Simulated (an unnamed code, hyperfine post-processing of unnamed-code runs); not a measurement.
# LiVSi2O6: isotropic lines and sites in a paramagnetic 7Li spectrum

Calculated values: DFT, PBEsol+U, plane-wave PAW, default files (PAW set soft_2), collinear spin, scalar-relativistic (unnamed code), contact and point-dipole shifts scaled to 298 K with Θ = 0 K (a pure Curie law); spin-only moments, above the ordering temperature.

```
V Si O Li
1.0
     4.81495   -4.29250    0.00000
     4.81495    4.29250    0.00000
    -1.79060    0.00000    4.99654
V Si O Li
2 4 12 2
Direct
  0.90606 0.09394 0.25000
  0.09394 0.90606 0.75000
  0.79502 0.61218 0.22906
  0.38782 0.20498 0.27094
  0.20498 0.38782 0.77094
  0.61218 0.79502 0.72906
  0.64529 0.64144 0.94003
  0.35856 0.35471 0.55997
  0.35471 0.35856 0.05997
  0.64144 0.64529 0.44003
  0.89206 0.36936 0.16811
  0.63064 0.10794 0.33189
  0.10794 0.63064 0.83189
  0.36936 0.89206 0.66811
  0.20278 0.02812 0.15685
  0.97188 0.79722 0.34315
  0.79722 0.97188 0.84315
  0.02812 0.20278 0.65685
  0.26226 0.73774 0.25000
  0.73774 0.26226 0.75000
```

7Li MAS at 9.4 T (155.6 MHz), 40 kHz, 298 K; contact and dipolar shift alone, no orbital or quadrupolar part; lines under 1.5 % of the strongest are left out. Lines of the NMR spectrum (strongest = 100):

```csv
position (ppm),intensity
-191.6,8.1
65.5,18
322.7,100
579.8,32
836.9,2.4
```

Q: Find the isotropic shifts among the lines and assign them to the Li sites.

Sidebands are spaced by 257 ppm (the spinning rate over the resonance of 155.6 MHz). An isotropic line need not be the tallest: it is the area-weighted centre of its own family of sidebands, and the one that stays put when the rate is changed. Isotropic shifts: 323 ppm for atom 19 and the 1 atom equivalent to it (3 V through links of 95 to 97° (6)), reduced anisotropy -462 ppm.

Cost of the run (unnamed code, SCF and fields at the nuclei, PBEsol+U, spin-polarised, LiVSi2O6, 20 atoms, k-mesh 4×4×4, cutoff 420 eV): 18 s of wall time on 4 threads of Intel Xeon 6975P-C (Granite Rapids), shared host.

[Logs are printed without paths, hosts, clocks, repeated set-up lines and the standing remarks that a program may print on its own settings, such as how far it seeks lower states.]

[Hosts, paths, dates, database ids (printed as entryN), source tags and the programs' standing remarks are cut or masked in the printed files.]
